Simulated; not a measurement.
# Self-trapping of an added electron in AlCuCl4 (P-42c)

Aim: find out whether an added electron stays on one Cu atom in AlCuCl4 (P-42c) by distorting the lattice there, how its energy compares with the band edge, and how the answer depends on the level of theory. The model is a cell of 48 host atoms.

Main program and level: unnamed code; plane-wave PAW DFT, PBE0 form with 0.315 exact exchange; relaxation of all atoms of a supercell at fixed charge in a uniform background; PAW set soft_1.

In doubt: a hybrid run on one k-point (step 2), which bears on gaps, levels and energies.

## 1. The structure

The cell holds 48 atoms: 8 Al, 8 Cu and 32 Cl. Its edges and angles: a = 12.498 Å, b = 12.498 Å, c = 12.498 Å, α = 128.7°, β = 128.7°, γ = 75.6°. It derives from AlCuCl4 (space group P-42c). Nearest the centre at fractional (0.250, 0.750, 0.500): Cu14 at 0.00 Å, Cl30 at 2.44 Å, Cl26 at 2.44 Å, Cl46 at 2.44 Å, Cl34 at 2.44 Å, Al2 at 3.66 Å, Al6 at 3.66 Å, Al5 at 3.66 Å. The cell carries charge −1.

Known beforehand: the electronic dielectric constant, (3.12, 3.12, 3.29), and the static one, (4.27, 4.27, 5.44), computed on the host (DFPT, PBEsol).

The cell's shortest repeat is 10.8 Å.

The centre named in tables marks the trial (one Cu atom), and distances without another origin count from it. The distances above are those of the displaced start.

## 2. Relaxation with the electron, PBE0 (α = 0.315)

A share of exact exchange removes much of the self-interaction that would spread the carrier over the cell. Its share α is set to 1/ε∞ of the host. A carrier doesn't trap itself from the perfect lattice, where equivalent sites compete, so the atoms around the trial site start displaced and the spin starts there. The total moment is locked to that of one carrier.

The input, qm1_M1_trap.hrelax/input.yaml:

```yaml
crystal:
  lattice:
    - [-5.4141289, 5.4141289, 9.87795527]
    - [5.4141289, -5.4141289, 9.87795527]
    - [5.4141289, 5.4141289, -9.87795527]
  atoms:
    - { symbol: Al, position: [0.375, 0.125, 0.25] }
    - { symbol: Al, position: [0.375, 0.625, 0.75] }
    - { symbol: Al, position: [0.875, 0.125, 0.75] }
    - { symbol: Al, position: [0.875, 0.625, 0.25] }
    - { symbol: Al, position: [0.375, 0.125, 0.75] }
    - { symbol: Al, position: [0.375, 0.625, 0.25] }
    - { symbol: Al, position: [0.875, 0.125, 0.25] }
    - { symbol: Al, position: [0.875, 0.625, 0.75] }
    - { symbol: Cu, position: [0.0, 0.0, 0.0] }
    - { symbol: Cu, position: [0.0, 0.5, 0.5] }
    - { symbol: Cu, position: [0.5, 0.0, 0.5] }
    - { symbol: Cu, position: [0.5, 0.5, 0.0] }
    - { symbol: Cu, position: [0.25, 0.25, 0.0] }
    - { symbol: Cu, position: [0.25, 0.75, 0.5], spin: 1.0 }
    - { symbol: Cu, position: [0.75, 0.25, 0.5] }
    - { symbol: Cu, position: [0.75, 0.75, 0.0] }
    - { symbol: Cl, position: [0.053711, 0.071429, 0.25116] }
    - { symbol: Cl, position: [0.053711, 0.571429, 0.75116] }
    - { symbol: Cl, position: [0.553711, 0.071429, 0.75116] }
    - { symbol: Cl, position: [0.553711, 0.571429, 0.25116] }
    - { symbol: Cl, position: [0.320269, 0.302551, 0.74884] }
    - { symbol: Cl, position: [0.320269, 0.802551, 0.24884] }
    - { symbol: Cl, position: [0.820269, 0.302551, 0.24884] }
    - { symbol: Cl, position: [0.820269, 0.802551, 0.74884] }
    - { symbol: Cl, position: [0.321429, 0.303711, 0.25116] }
    - { symbol: Cl, position: [0.326052, 0.807133, 0.767506] }
    - { symbol: Cl, position: [0.821429, 0.303711, 0.75116] }
    - { symbol: Cl, position: [0.821429, 0.803711, 0.25116] }
    - { symbol: Cl, position: [0.196289, 0.447449, 0.017719] }
    - { symbol: Cl, position: [0.192867, 0.960373, 0.518919] }
    - { symbol: Cl, position: [0.696289, 0.447449, 0.517719] }
    - { symbol: Cl, position: [0.696289, 0.947449, 0.017719] }
    - { symbol: Cl, position: [0.429731, 0.178571, 0.982281] }
    - { symbol: Cl, position: [0.441454, 0.673948, 0.481081] }
    - { symbol: Cl, position: [0.929731, 0.178571, 0.482281] }
    - { symbol: Cl, position: [0.929731, 0.678571, 0.982281] }
    - { symbol: Cl, position: [0.428571, 0.179731, 0.482281] }
    - { symbol: Cl, position: [0.428571, 0.679731, 0.982281] }
    - { symbol: Cl, position: [0.928571, 0.179731, 0.982281] }
    - { symbol: Cl, position: [0.928571, 0.679731, 0.482281] }
    - { symbol: Cl, position: [0.197449, 0.446289, 0.517719] }
    - { symbol: Cl, position: [0.197449, 0.946289, 0.017719] }
    - { symbol: Cl, position: [0.697449, 0.446289, 0.017719] }
    - { symbol: Cl, position: [0.697449, 0.946289, 0.517719] }
    - { symbol: Cl, position: [0.052551, 0.070269, 0.74884] }
    - { symbol: Cl, position: [0.039627, 0.558546, 0.232494] }
    - { symbol: Cl, position: [0.552551, 0.070269, 0.24884] }
    - { symbol: Cl, position: [0.552551, 0.570269, 0.74884] }
  host:
    repeats: [1, 1, 1]
    atoms:
      - { symbol: Al, position: [0.375, 0.125, 0.25] }
      - { symbol: Al, position: [0.375, 0.625, 0.75] }
      # ... 46 more atoms of the perfect host
total_charge: -1
basis:
  ecutwfc: 420
  xc_grid: 2
hamiltonian:
  xc: { preset: pbe0, exx: 0.315 }
  pseudopotentials: { kind: paw, paw: { folder: soft_1 } }
kpoints:
  mp_grid: { grid: [1, 1, 1] }
magnetization:
  spin_polarized: true
  initial_magnetization: 1
  spin_locking: { lock_magnetization: hard }
scf:
  occupations: { method: fixed }
  max_iter: 80
output:
  forces: true
  charged_corrections:
    epsilon: [3.12, 3.12, 3.29]
    static_epsilon: [4.27, 4.27, 5.44]
    defect_position: [0.25, 0.75, 0.5]
relax:
  f_tol: 0.03
  max_steps: 45
  random_displacement: { amplitude: 0.02, seed: 1779 }
checkpoint:
  write: "../qm1_M1_trap.hrelax.run"
  compress: false
  write_wavefunctions: true
  write_every: 100000
```

The run is started by

```
$ dft run input.yaml --threads 8 --pin off --max-ram 17899MiB --backend cpu --events-out ev --progress --plain --runs-dir out
```

Numbers of over 12 decimals in the logs are rounded to 6 here.

Log:

```text
[... repeated set-up lines and file paths are left out, and long positions are rounded to six places ...]
Engine: dft, aarch64-unknown-linux-gnu
Pseudopotentials: kind: paw
Pseudopotential: Al, paw, valence charge 3, recommended cutoff 420 eV (normal), soft_1/Al.paw
Pseudopotential: Cu, paw, valence charge 19, recommended cutoff 420 eV (normal), soft_1/Cu.paw
Pseudopotential: Cl, paw, valence charge 7, recommended cutoff 420 eV (normal), soft_1/Cl.paw
Functional definition: unnamed
  parameter a_1 = 0.315
  exchange = (1 - a_1)*pbe_x + a_1*exact_x
  correlation = pbe_c
davidson cushion auto → on  (no smearing: the cushion is to keep the highest requested band from converging to the state above it; pin scf.eigensolver.cushion to override)
Crystal: 48 atoms, lattice volume = 1158.202 Å³
Basis set: ecut = 420 eV, 22517 PW (Γ), exchange–correlation on 180×180×180 points (8 copies of the dense FFT grid, shifted against one another)
Bands: 249, of which v1, the nominal top of the filled ones, is band 201 counted from 1 (200 counted from 0)
Symmetry: 1 space group operations
k-points: 1
Non-local potential: Al, projectors of the file, l = 0: 2, l = 1: 2, l = 2: 1
Non-local potential: Cu, projectors of the file, l = 0: 3, l = 1: 2, l = 2: 3, l = 3: 1
Non-local potential: Cl, projectors of the file, l = 0: 2, l = 1: 2, l = 2: 1
PAW form: soft (Blöchl's): semilocal exchange-correlation on the pseudo side does not see the compensation charge
PAW frozen core: Al, regenerated for the run's functional, and the local potential with it (the file was generated under x = pbe(κ = 0.804, μ = 0.219515), c = pbe(β = 0.066725))
PAW frozen core: Cu, regenerated for the run's functional, and the local potential with it (the file was generated under x = pbe(κ = 0.804, μ = 0.219515), c = pbe(β = 0.066725))
PAW frozen core: Cl, regenerated for the run's functional, and the local potential with it (the file was generated under x = pbe(κ = 0.804, μ = 0.219515), c = pbe(β = 0.066725))
PAW one-centre angular grid: Al, 110 points (default); XC on 64 Gauss nodes
PAW one-centre angular grid: Cu, 590 points (default); XC on 64 Gauss nodes
PAW one-centre angular grid: Cl, 110 points (default); XC on 64 Gauss nodes
Initial density: superposition of atomic densities (chi_scale 0.1, normalization cell, long waves kept (reshape's long-wave potential 0.11 eV rms))
Starting moments: Σ|m| = 1 μB on 1 of 48 sites
Initial wavefunctions: pseudopotential atomic-orbital guess
Functional: x = pbe(κ = 0.804, μ = 0.219515), c = pbe(β = 0.066725), warm-up for x = 0.685 pbe(κ = 0.804, μ = 0.219515) + 0.315 exact, c = pbe(β = 0.066725)
iter 1 solved again at ethr=2.79e-2 eV; its pass at ethr=1.00e-1 eV (dr2=1.12e2 eV) is discarded
SCF iter   1: F=—  HF=-91925.564603 eV  |F-HF|=—  |Δ(HF+E_count)|=         —  Δρ=5.71e-2 (↑4.76e-2 ↓5.71e-2)  dr2=1.12e2  dr2_m=2.10e0  M=1.000 μB ∫|m|=1.003 μB  β_m=0.30  ethr=2.79e-2  ⟨swp⟩=5.5  Hψ=2747  notcnv=0
preconditioner: auto → none  [insulator: Δε(μ)=0.677 eV  Ē_g=12.080 eV  n_scr=226 (ndim 8)  ℏωp=20.0 eV  f_vac=0.043]
iter 2 solved again at ethr=1.05e-3 eV; its pass at ethr=2.79e-2 eV (dr2=4.21e0 eV) is discarded
SCF iter   2: F=—  HF=-91895.913994 eV  |F-HF|=—  |Δ(HF+E_count)|=    2.97e1  Δρ=2.07e-2 (↑2.07e-2 ↓1.60e-2)  dr2=5.43e0  dr2_m=1.08e0  M=1.000 μB ∫|m|=1.024 μB  β_m=0.29  ethr=1.05e-3  ⟨swp⟩=9.0  Hψ=2635  notcnv=0  defer=4
eigensolver tolerance schedule calibrated: the retry pair's looser diagonalisation under-reported the residual by θ = 0.22 (0.16/decade); [...]
SCF iter   3: F=—  HF=-91894.061965 eV  |F-HF|=—  |Δ(HF+E_count)|=    1.85e0  Δρ=1.13e-2 (↑9.56e-3 ↓1.13e-2)  dr2=1.97e0  dr2_m=6.76e-1  M=1.000 μB ∫|m|=1.024 μB  β_m=0.41  ethr=5.48e-4  ⟨swp⟩=4.5  Hψ=1531  notcnv=0
SCF iter   4: F=—  HF=-91894.135795 eV  |F-HF|=—  |Δ(HF+E_count)|=   7.38e-2  Δρ=8.39e-3 (↑8.39e-3 ↓5.94e-3)  dr2=7.82e-1  dr2_m=1.53e-1  M=1.000 μB ∫|m|=1.043 μB  β_m=0.52  ethr=1.99e-4  ⟨swp⟩=4.0  Hψ=1550  notcnv=0
SCF iter   5: F=—  HF=-91894.356794 eV  |F-HF|=—  |Δ(HF+E_count)|=   2.21e-1  Δρ=3.08e-3 (↑2.81e-3 ↓3.08e-3)  dr2=1.63e-1  dr2_m=3.30e-2  M=1.000 μB ∫|m|=1.056 μB  β_m=0.64  ethr=7.89e-5  ⟨swp⟩=4.0  Hψ=1444  notcnv=0
SCF iter   6: F=—  HF=-91894.701727 eV  |F-HF|=—  |Δ(HF+E_count)|=   3.45e-1  Δρ=6.39e-3 (↑6.39e-3 ↓6.05e-3)  dr2=1.23e0  dr2_m=1.89e-3  M=1.000 μB ∫|m|=1.071 μB  β_m=0.43  ethr=1.65e-5  ⟨swp⟩=5.0  Hψ=1765  notcnv=0  recentre
SCF iter   7: F=—  HF=-91894.425194 eV  |F-HF|=—  |Δ(HF+E_count)|=   2.77e-1  Δρ=1.39e-3 (↑1.24e-3 ↓1.39e-3)  dr2=6.15e-2  dr2_m=1.96e-4  M=1.000 μB ∫|m|=1.075 μB  β_m=0.41  ethr=1.65e-5  ⟨swp⟩=4.0  Hψ=1680  notcnv=0
SCF iter   8: F=—  HF=-91894.412687 eV  |F-HF|=—  |Δ(HF+E_count)|=   1.25e-2  Δρ=2.61e-4 (↑2.19e-4 ↓2.61e-4)  dr2=2.31e-3  dr2_m=2.21e-5  M=1.000 μB ∫|m|=1.079 μB  β_m=0.41  ethr=6.21e-6  ⟨swp⟩=4.0  Hψ=1278  notcnv=0
SCF iter   9: F=—  HF=-91894.412468 eV  |F-HF|=—  |Δ(HF+E_count)|=   2.19e-4  Δρ=1.65e-4 (↑1.65e-4 ↓1.35e-4)  dr2=5.65e-4  dr2_m=1.06e-5  M=1.000 μB ∫|m|=1.081 μB  β_m=0.39  ethr=2.33e-7  ⟨swp⟩=4.0  Hψ=1659  notcnv=0
SCF iter  10: F=—  HF=-91894.413574 eV  |F-HF|=—  |Δ(HF+E_count)|=   1.11e-3  Δρ=4.83e-5 (↑4.83e-5 ↓3.06e-5)  dr2=3.55e-5  dr2_m=4.89e-6  M=1.000 μB ∫|m|=1.082 μB  β_m=0.41  ethr=5.71e-8  ⟨swp⟩=4.0  Hψ=1324  notcnv=0
SCF iter  11: F=—  HF=-91894.413581 eV  |F-HF|=—  |Δ(HF+E_count)|=   6.74e-6  Δρ=3.18e-5 (↑1.99e-5 ↓3.18e-5)  dr2=1.76e-5  dr2_m=2.68e-6  M=1.000 μB ∫|m|=1.083 μB  β_m=0.41  ethr=3.58e-9  ⟨swp⟩=4.5  Hψ=1646  notcnv=0
SCF iter  12: F=—  HF=-91894.413583 eV  |F-HF|=—  |Δ(HF+E_count)|=   1.65e-6  Δρ=1.13e-5 (↑8.72e-6 ↓1.13e-5)  dr2=6.97e-7  dr2_m=8.80e-7  M=1.000 μB ∫|m|=1.084 μB  β_m=0.52  ethr=1.77e-9  ⟨swp⟩=4.0  Hψ=1424  notcnv=0
SCF iter  13: F=—  HF=-91894.413584 eV  |F-HF|=—  |Δ(HF+E_count)|=   1.25e-6  Δρ=8.87e-6 (↑8.77e-6 ↓8.87e-6)  dr2=1.99e-6  dr2_m=1.50e-7  M=1.000 μB ∫|m|=1.084 μB  β_m=0.46  ethr=7.04e-11  ⟨swp⟩=5.5  Hψ=1765  notcnv=0
SCF iter  14: F=—  HF=-91894.413584 eV  |F-HF|=—  |Δ(HF+E_count)|=   2.00e-7  Δρ=6.03e-6 (↑4.93e-6 ↓6.03e-6)  dr2=8.46e-7  dr2_m=2.46e-8  M=1.000 μB ∫|m|=1.084 μB  β_m=0.37  ethr=7.04e-11  ⟨swp⟩=5.0  Hψ=1675  notcnv=0
SCF iter  15: F=-91894.413584 eV  HF=-91894.413584 eV  |F-HF|=2.91e-10  |Δ(HF+E_count)|=   1.73e-7  Δρ=1.43e-6 (↑1.43e-6 ↓1.34e-6)  dr2=1.77e-8  dr2_m=1.53e-8  M=1.000 μB ∫|m|=1.084 μB  ethr=7.04e-11  ⟨swp⟩=4.0  Hψ=1361  notcnv=0
SCF 1 converged in 15 iterations: F = -91894.413584 eV  dr2 = 1.77e-8
  greatest PAW one-centre occupation: 1.000 electrons in one spin orbital (limit 2), on the Cu atom at site 13 (counted from 0), in its partial waves of l = 0
[...]
this state was not tested for a lower state beside it, because the functional holds exact exchange (a hybrid, or Hartree-Fock), whose exchange loop this test does not read (fock_operator); [...]
relax step   1: F+E_penalty+E_count = -91933.10616036 eV  Δ(F+E_penalty+E_count) = +0.000e0 eV  max|allowed force component| = 6.496e-1 eV/Å  Δτ_max = 0.0000 Å  (29 SCF iters, accepted)
[... the SCF cycles and remarks between the steps are left out from here to the last step ...]
relax step   2: F+E_penalty+E_count = -91933.41270578 eV  Δ(F+E_penalty+E_count) = -3.065e-1 eV  max|allowed force component| = 2.752e-1 eV/Å  Δτ_max = 0.0673 Å  (11 SCF iters, dr2 threshold 2.64e-5 eV, accepted)
relax step   3: F+E_penalty+E_count = -91933.53085970 eV  Δ(F+E_penalty+E_count) = -1.182e-1 eV  max|allowed force component| = 1.100e-2 eV/Å  Δτ_max = 0.0661 Å  (17 SCF iters, dr2 threshold 4.73e-6 eV, accepted)
iter 1 solved again at ethr=2.84e-12 eV; its pass at ethr=1.00e-1 eV (dr2=1.14e-8 eV) is discarded
SCF iter   1: F=—  HF=-91933.530860 eV  |F-HF|=—  |Δ(HF+E_count)|=         —  Δρ=9.13e-7 (↑5.39e-7 ↓9.13e-7)  dr2=1.55e-8  dr2_m=2.09e-9  M=1.000 μB ∫|m|=1.118 μB  β_m=0.30  ethr=1.56e-11 (applied; sched 2.84e-12)  ⟨swp⟩=12.0  Hψ=1812  notcnv=0
SCF iter   2: F=-91933.530860 eV  HF=-91933.530860 eV  |F-HF|=1.69e-9  |Δ(HF+E_count)|=   4.90e-9  Δρ=4.57e-7 (↑3.81e-7 ↓4.57e-7)  dr2=2.84e-9  dr2_m=1.18e-9  M=1.000 μB ∫|m|=1.118 μB  ethr=7.86e-12 (applied; sched 2.84e-12)  ⟨swp⟩=4.0  Hψ=1114  notcnv=0  defer=8
SCF 11 converged in 2 iterations: F = -91933.530860 eV  dr2 = 2.84e-9
  Residual-converged pass: ⟨swp⟩=2.0  Hψ=677  notcnv=0  max |occ|·‖R‖ = 5.7e-6 eV (tolerance 6.7e-6 eV)  dr2=2.70e-9  dr2_m=1.19e-9  dr2_onsite=1.15e-9  max |Δocc| = 0.0e0
hybrid outer 1: dexx = +4.004e-10 eV, tail = 1.03e-8 eV
SCF iter   1: F=—  HF=-91933.530860 eV  |F-HF|=—  |Δ(HF+E_count)|=         —  Δρ=4.16e-7 (↑4.13e-7 ↓4.16e-7)  dr2=2.08e-9  dr2_m=1.25e-9  M=1.000 μB ∫|m|=1.118 μB  β_m=0.30  ethr=1.28e-11  ⟨swp⟩=11.0  Hψ=1163  notcnv=0
SCF iter   2: F=-91933.530860 eV  HF=-91933.530860 eV  |F-HF|=1.75e-10  |Δ(HF+E_count)|=  2.76e-10  Δρ=3.07e-7 (↑3.07e-7 ↓2.88e-7)  dr2=5.88e-10  dr2_m=7.15e-10  M=1.000 μB ∫|m|=1.118 μB  ethr=8.44e-12 (applied; sched 1.00e-12)  ⟨swp⟩=10.5  Hψ=1159  notcnv=0
SCF 12 converged in 2 iterations: F = -91933.530860 eV  dr2 = 5.88e-10
  Residual-converged pass: ⟨swp⟩=2.0  Hψ=930  notcnv=0  max |occ|·‖R‖ = 6.0e-7 eV (tolerance 7.7e-7 eV)  dr2=5.79e-10  dr2_m=7.00e-10  dr2_onsite=5.94e-10  max |Δocc| = 0.0e0
hybrid outer 2: dexx = +1.308e-10 eV, tail = 3.80e-9 eV, Δε = 8.33e-6 eV (about 1.86e-5 eV left of the loop's levels), ΔF = 6.13e-5 eV/Å (tail 3.44e-3)
the filled states extend beyond the cell (their overlap across the Brillouin zone is 0.000, against 0 in a metal and nearly 1 for localised states). With one k-point a hybrid's gap, moments and forces can then be wrong. [...]
this state was not tested for a lower state beside it, because the functional holds exact exchange (a hybrid, or Hartree-Fock), whose exchange loop this test does not read (fock_operator); [...]
relax step   4: F+E_penalty+E_count = -91933.53085971 eV  Δ(F+E_penalty+E_count) = -5.210e-9 eV  max|allowed force component| = 1.096e-2 eV/Å  Δτ_max = 0.0000 Å  (4 SCF iters, accepted)
hybrid SCF converged: 2 outer / 4 inner (+0 warm-up), last move |dexx| = 1.31e-10 eV, tail = 3.80e-9 eV
Magnetization: 1.0000 μB (201.0000 up, 200.0000 down)
Absolute magnetization: 1.1380 μB (∫|ρ↑−ρ↓|, with the PAW one-centre terms)
Spin contamination: 0.0006 ħ² per cell (⟨S²⟩ above its minimum at these occupations)
Per-site moments (μB) at R_I (Å): [(0.00679268, 0.885388), (0.00683946, 0.885582), (0.00679624, 0.885372), [... 45 left out ...]
Free energy (F): -91933.530860 eV
Harris-Foulkes:  -91933.530860 eV  (|F-HF|=1.75e-10)
Internal energy: -91933.530860 eV  (E = F + TS)
E sigma→0 (E₀):  -91933.530860 eV
Fermi energy:    6.281033 (↑ 6.281033, ↓ 1.430371) eV
--- Per-component energies (eV) ---
  E_band       = -6573.357545
  E_kinetic    = 7176.841603
  E_local      = -67431.355303  (includes V_loc(G=0)·N_el)
  E_nonlocal   = 8453.275074
  E_hartree    = 28818.943347
  E_xc         = -3048.489376
  E_vxc        = -3325.434853  (∫ρ·V_xc dr)
  E_exx        = -1975.743137  (= α·E_x^exact, valence–valence)
  E_paw        = -38839.057785  (= ΣΔE_a)
  E_vpaw       = -5133.095818  (= ΣTr[D̂ρ^β])
  E_aug_tail   = 0.010889  (compensation charges beyond the density's cutoff)
  E_ewald      = -25080.974570
  E_core_change = -6.981602  (= ΣΔE_core)
  E_smearing   = -0.000000  (= −TS)
  E_closure    = 0.000002  (closes the sum)
  E_deformation_potential = -9.607788  (in the stress; not in F)
  Σ components = -91933.530860   (vs F -91933.530860, Δ=-1.46e-11)
--- Forces (eV/Å), atoms counted from 1 ---
  atom   1  Al    -0.00093356    -0.00187603     0.00405997
  atom   2  Al     0.00179099    -0.00153758     0.00078405
  [... 1 atom left out ...]
  atom   4  Al    -0.00036988    -0.00041799     0.00050868
  atom   5  Al     0.00042385    -0.00181652     0.00130699
  atom   6  Al     0.00163650     0.00167773    -0.00123720
  [... 7 atoms left out ...]
  atom  14  Cu     0.00002985     0.00034702    -0.00129924
  [... 11 atoms left out ...]
  atom  26  Cl    -0.01095452     0.00128270     0.00041000
  [... 3 atoms left out ...]
  atom  30  Cl     0.00141291     0.00852826    -0.00080904
  [... 3 atoms left out ...]
  atom  34  Cl    -0.00066083    -0.00917822     0.00225774
  [... 5 atoms left out ...]
  atom  40  Cl     0.00347267    -0.00054851    -0.00235099
  [... 5 atoms left out ...]
  atom  46  Cl     0.00840953     0.00049824    -0.00002781
  [... 2 atoms left out ...]
  max |Σ_I F_I| component: 4.93e-5 eV/Å
--- Charged-cell corrections in eV (Makov–Payne, q = -1.000 e, ε = [4.270, 4.270, 5.440]) ---
  F (periodic)     = -91933.530860  (uncorrected; the corrections below are reported, never added to it)
  E_corr1          = +0.427545  (monopole, q²α_M/2ε̄L, of the cell on which ε is isotropic)
  F Makov-Payne    = -91933.103314  (F + E_corr1; no measured alignment; for a localised charge, not one spread in a band: unchecked)
  no potential alignment in this run, which stands beside a crystal: run the host's input off dft write-host-input, and read the two finished runs by dft place-levels (neither reads a slab, a wire or a sheet, whose cell leaves a vacuum)
--- Band table (eV) ---
  k-point 0 ↑: bands = ["-114.8730", "-114.8728", "-114.8727", "-114.8726", [... 218 left out ...] "10.1476", "10.1689", "10.3234", "10.3244"]
  k-point 0 ↓: bands = ["-114.8755", "-114.8753", "-114.8752", "-114.8751", [... 218 left out ...] "10.2325", "10.2344", "10.3687", "10.3697"]
  guard bands above this table: 23 of the run's 249 bands. The solve was not asked for them (output.publish_guard_bands: true or output.eigenvalues: true publishes all)
--- Relaxed structure (4 steps of the walk, 4 accepted, 0 SCFs on fresh bases) ---
  F+E_penalty+E_count = -91933.53085971 eV   max|allowed force component| = 1.096e-2 eV/Å
  atoms:
    - { symbol: Al, position: [0.374891, 0.124865, 0.250489] }
    - { symbol: Al, position: [0.375311, 0.625414, 0.750816] }
    [... 1 atom left out ...]
    - { symbol: Al, position: [0.875061, 0.624804, 0.249936] }
    - { symbol: Al, position: [0.374343, 0.124939, 0.750112] }
    - { symbol: Al, position: [0.375298, 0.624649, 0.250646] }
    [... 7 atoms left out ...]
    - { symbol: Cu, position: [0.250094, 0.750017, 0.500361] }
    [... 11 atoms left out ...]
    - { symbol: Cl, position: [0.321974, 0.805201, 0.756554] }
    [... 3 atoms left out ...]
    - { symbol: Cl, position: [0.194751, 0.950775, 0.516560] }
    [... 3 atoms left out ...]
    - { symbol: Cl, position: [0.434390, 0.677813, 0.483705] }
    [... 5 atoms left out ...]
    - { symbol: Cl, position: [0.928325, 0.683778, 0.482925] }
    [... 5 atoms left out ...]
    - { symbol: Cl, position: [0.048979, 0.565778, 0.243959] }
    [... 2 atoms left out ...]
```

The job ended after 6 min (8 threads of Arm Neoverse V2, shared host; peak memory 3.4 GiB; 46 min of CPU time).

Relaxation path:

```csv
step,energy less that of the first step (eV),largest force component (eV/Å)
1,0.0000,0.6496
2,-0.3065,0.2752
3,-0.4247,0.0110
4,-0.4247,0.0110
```

The atoms that moved most (Å, from the sites as typed, ahead of the random displacement, the mean shift of all atoms taken out):

| atom | dx | dy | dz | length |
| --- | --- | --- | --- | --- |
| Cl30 | -0.077 | 0.048 | -0.049 | 0.103 |
| Cl26 | -0.050 | -0.073 | 0.053 | 0.103 |
| Cl46 | 0.048 | 0.072 | 0.055 | 0.103 |
| Cl34 | 0.071 | -0.047 | -0.053 | 0.100 |
| Cl36 | -0.023 | 0.029 | 0.035 | 0.052 |
| Cl41 | -0.028 | 0.024 | 0.036 | 0.052 |
| Cl19 | 0.030 | 0.027 | -0.031 | 0.051 |
| Cl32 | 0.017 | -0.031 | 0.037 | 0.051 |

The moves above count from the input, in which the atoms at the trial site were already displaced.

Neighbours of the ideal centre at the end:

```csv
atom,distance (Å)
Cu14,0.004
Cl30,2.341
Cl34,2.342
Cl46,2.343
Cl26,2.347
Al6,3.660
Al5,3.662
Al4,3.664
Al2,3.668
```

The sizes of the moments in the atoms' spheres add to about 0.3 μB, shared by more than 30 atoms in effect: the carrier has spread out.

## 3. The states that it is compared with

Its energy has a meaning only beside the cell without the carrier and the carrier left in the undistorted cell, under the same functional.

Times on 8 threads of Arm Neoverse V2, shared host:

```
charge                     start          kind  largest moment on one atom (μB)     time
     0               ideal sites    relaxation                                -  2.4 min
    −1  the relaxed neutral cell  single point                             0.01    2 min
```

[end of part 1 of 2]

[Logs are printed without paths, hosts, clocks, repeated set-up lines and the standing remarks that a program may print on its own settings, such as how far it seeks lower states.]

[Hosts, paths, dates, database ids (printed as entryN), source tags and the programs' standing remarks are cut or masked in the printed files.]

[For some hosts the program warned that the k-mesh of the response run may be too coarse for force constants and the static dielectric constant; such warnings are not shown here.]
